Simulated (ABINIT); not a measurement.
# Beyond one shot: Cs2Se (R-3m), part 3 of 3

How far does self-consistency move the gap of Cs2Se (R-3m)?

ABINIT 10.8.3; LDA and many-body steps on it, plane waves. Known limits of the many-body steps: not at the basis limit; no spin-orbit coupling; coarse k mesh.

So far. Step 10 (evGW, cycle 1): Against G0W0 in ABINIT (2×2×2 mesh, 120 bands, screening to 106.1 eV, Godby-Needs plasmon pole), the gap moves by +0.396 eV. Step 13 (evGW, cycle 2): Against the cycle before, the gap moves by +0.042 eV.

**15. Screening, 2×2×2 mesh, 120 bands, screening to 106.1 eV**

This step: RPA screening on LDA from quasiparticle energies, plane waves, norm-conserving pseudopotentials.

Contents of run.abi:

```
acell 3*1.0 Angstrom
rprim 
  2.988946389123 1.725669002376 4.871401696692
  -2.988946389123 1.725669002376 4.871401696692
  -0.000000000000 -3.451338004685 4.871401696716
ntypat 2
znucl 55 34
natom 3
typat 1 1 2
xred 
  0.749449880000 0.749449880000 0.749449880000
  0.250550120000 0.250550120000 0.250550120000
  0.000000000000 0.000000000000 0.000000000000
pp_dirpath "pseudos"
pseudos "Cs.upf, Se.upf"
ecut 48
ngkpt 2 2 2
nshiftk 1
shiftk 0 0 0
kptopt 1
chksymbreak 0
istwfk *1
occopt 1
irdwfk 1
optdriver 3
nband 120
ecuteps 3.9
inclvkb 2
awtr 1
symchi 1
irdqps 1
gwcalctyp 10
nqptdm 3
qptdm 
  0.5000000000 0.0000000000 0.0000000000
  0.5000000000 0.5000000000 0.0000000000
  0.5000000000 0.5000000000 0.5000000000
indata_prefix "in"
outdata_prefix "out"
tmpdata_prefix "tmp"
```

Contents of mrgscr.stdin:

```
2
merged
q0_SCR
out_SCR
1
```

The run is started by

```console
> OMP_NUM_THREADS=1 mpirun -n 4 abinit run.abi > log; mrgscr < mrgscr.stdin
```

Numbers of over 12 decimals in the logs are rounded to 6 here.

What it wrote:

```text
.Version 10.8.3 of ABINIT. v10.8.2 released Aug 2026.

 Symmetries : space group R-3 m (#166); Bravais hR (rhombohedral)
[... echo of the input left out ...]
== DATASET  1 ==================================================================
-   mpi_nproc: 4, omp_nthreads: 1 (-1 if OMP is not activated)

--- !DatasetInfo
iteration_state: {dtset: 1, }
dimensions: {natom: 3, nkpt: 4, mband: 120, nsppol: 1, nspinor: 1, nspden: 1, mpw: 16307, }
cutoff_energies: {ecut:  48.0, pawecutdg:  -1.0, }
[...]
q-point number  1        q = ( 0.500000, 0.000000, 0.000000) [r.l.u.]
--------------------------------------------------------------------------------
[... chi0 elements left out ...]
  Average fulfillment of the sum rule on Im[epsilon] for q-point    2 :     55.34  [%]

--------------------------------------------------------------------------------
  q-point number  2        q = ( 0.500000, 0.500000, 0.000000) [r.l.u.]
--------------------------------------------------------------------------------
[... chi0 elements left out ...]
  Average fulfillment of the sum rule on Im[epsilon] for q-point    3 :     54.51  [%]

 [... 1 further q-points ...]
```

Elapsed: 16 s, on 4 MPI ranks of Arm Neoverse V1, shared host; peak memory 1.6 GiB.

This step gave:

```yaml
plasma_frequency: 19.60 eV
plane_waves_in_the_screening_matrix: 339
```

This screening reads the quasiparticle levels of the cycle before.

**16. evGW, cycle 3**

This step: evGW on LDA, plane waves, norm-conserving pseudopotentials.

run.abi, as its differences from that of step 15:

```diff
@@ -24,12 +24,10 @@
 irdwfk 1
-optdriver 3
+optdriver 4
 nband 120
-ecuteps 3.9
-inclvkb 2
-awtr 1
-symchi 1
-irdqps 1
 gwcalctyp 10
-nqptdm 3
-qptdm 
+ecutsigx 48
+symsigma 1
+nkptgw 4
+kptgw 
+  0.0000000000 0.0000000000 0.0000000000
   0.5000000000 0.0000000000 0.0000000000
@@ -37,2 +35,11 @@
   0.5000000000 0.5000000000 0.5000000000
+bdgw 
+  12 27
+  12 27
+  12 27
+  12 27
+ecuteps 3.9
+irdscr 1
+ppmodel 1
+irdqps 1
 indata_prefix "in"
```

The run is started by

```console
> OMP_NUM_THREADS=1 mpirun -n 4 abinit run.abi > log
```

What it wrote:

```text
.Version 10.8.3 of ABINIT. v10.8.2 released Aug 2026.

 Symmetries : space group R-3 m (#166); Bravais hR (rhombohedral)
[... echo of the input left out ...]
== DATASET  1 ==================================================================
-   mpi_nproc: 4, omp_nthreads: 1 (-1 if OMP is not activated)

--- !DatasetInfo
iteration_state: {dtset: 1, }
dimensions: {natom: 3, nkpt: 4, mband: 120, nsppol: 1, nspinor: 1, nspden: 1, mpw: 16307, }
cutoff_energies: {ecut:  48.0, pawecutdg:  -1.0, }
[...]
.  kptgw no:  2; Maximum DeltaE = (  -0.002   0.000) for band index:  1
.  kptgw no:  3; Maximum DeltaE = (  -0.005  -0.003) for band index:  1
.  kptgw no:  4; Maximum DeltaE = (  -0.003  -0.001) for band index:  1

== END DATASET(S) ==============================================================
================================================================================

 -outvars: echo values of variables after computation  --------
           etotal      0.0000000000E+00
            nband         120
             nkpt           4
          spgroup         166
 [... the other variables as echoed above ...]

 Calculation completed.
```

Wall time 75 s (4 MPI ranks); peak memory 3 GiB; 5 min of CPU time.

Numbers from this step:

```
quasiparticle gap on the mesh                         : 2.927 eV
gap of the density functional on the mesh             : 1.537 eV
k of the valence top                                  : 0.5, 0.5, 0
k of the conduction bottom                            : 0, 0, 0
least direct quasiparticle gap on the computed points : 3.562 eV
```

Against the cycle before, the gap moves by +0.006 eV.

**17. Side by side**

Times are wall times on 4 MPI ranks of Arm Neoverse V1, shared host, good to a factor of about two. A run's time includes the screening step that it read.

```
           run   mesh  bands  screening cutoff (eV)  DFT gap (eV)  gap on the mesh (eV)  direct (eV)  ε∞ used     time
          G0W0  2×2×2    120                  106.1         1.537                 2.483        3.115     4.08     56 s
evGW0, cycle 1  2×2×2    120                  106.1         1.537                 2.672        3.328     4.08  1.9 min
evGW0, cycle 2  2×2×2    120                  106.1         1.537                 2.605        3.236     4.08  1.9 min
evGW0, cycle 3  2×2×2    120                  106.1         1.537                 2.609        3.246     4.08  1.9 min
 evGW, cycle 1  2×2×2    120                  106.1         1.537                 2.879        3.514     3.50    2 min
 evGW, cycle 2  2×2×2    120                  106.1         1.537                 2.921        3.557     3.39    2 min
 evGW, cycle 3  2×2×2    120                  106.1         1.537                 2.927        3.562     3.38    2 min
```

**18. Summary of results**

- G0W0: 2.483 eV
- evGW0, cycle 1: 2.672 eV
- evGW0, cycle 2: 2.605 eV
- evGW0, cycle 3: 2.609 eV
- evGW, cycle 1: 2.879 eV
- evGW, cycle 2: 2.921 eV
- evGW, cycle 3: 2.927 eV
- known limits: not at the basis limit; no spin-orbit coupling; coarse k mesh

What this shows: Only the bands that the input lists are updated; the others, empty or deep, keep the functional's energies or take a rigid shift. The evGW loop starts from the last levels of evGW0, so its cycles and time come on top of those. evGW0 ends at 2.61 eV, +0.13 eV from G0W0, after 3 cycles that took 3.7 min beside the first screening; the last moved the gap by 0.004 eV. evGW ends at 2.93 eV, +0.44 eV from G0W0, after 3 cycles that took 6 min beside the first screening; the last moved the gap by 0.006 eV. The first cycle of evGW0 takes the full correction, without the factor Z, so it overshoots the one-shot value. Bands and cutoff are finite, so the gap is not at the basis limit. The miss can reach some tenths of an eV and take either sign; the mesh is an error of its own. The 2×2×2 mesh is coarse for this cell, which bears on the long-range parts of exchange and screening. In the updated screening the q = 0 part is built from Kohn-Sham bands under a rigid shift, the other q from the quasiparticle levels. The many-body steps are scalar-relativistic: spin-orbit coupling is not in them.

[Paths, hosts, dates, memory and timing lines, banners, echoed tables and standing remarks are left out of the program output.]

[Logs are printed without paths, hosts, clocks, repeated set-up lines and the standing remarks that a program may print on its own settings, such as how far it seeks lower states.]

[Runs of the session that timed out or met a known fault of the program may be left out.]

[Hosts, paths, dates, database ids (printed as entryN), source tags and the programs' standing remarks are cut or masked in the printed files.]

[G0W0 gaps are taken among the corrected bands and points alone; a level outside them can change the order at an edge.]

[Where the unnamed code stands beside ABINIT at settings called matched, ABINIT's density can come from a denser mesh and the files from another edition; pairs whose starting gaps differed by over 0.03 eV were left out, so agreement reads better than it is.]
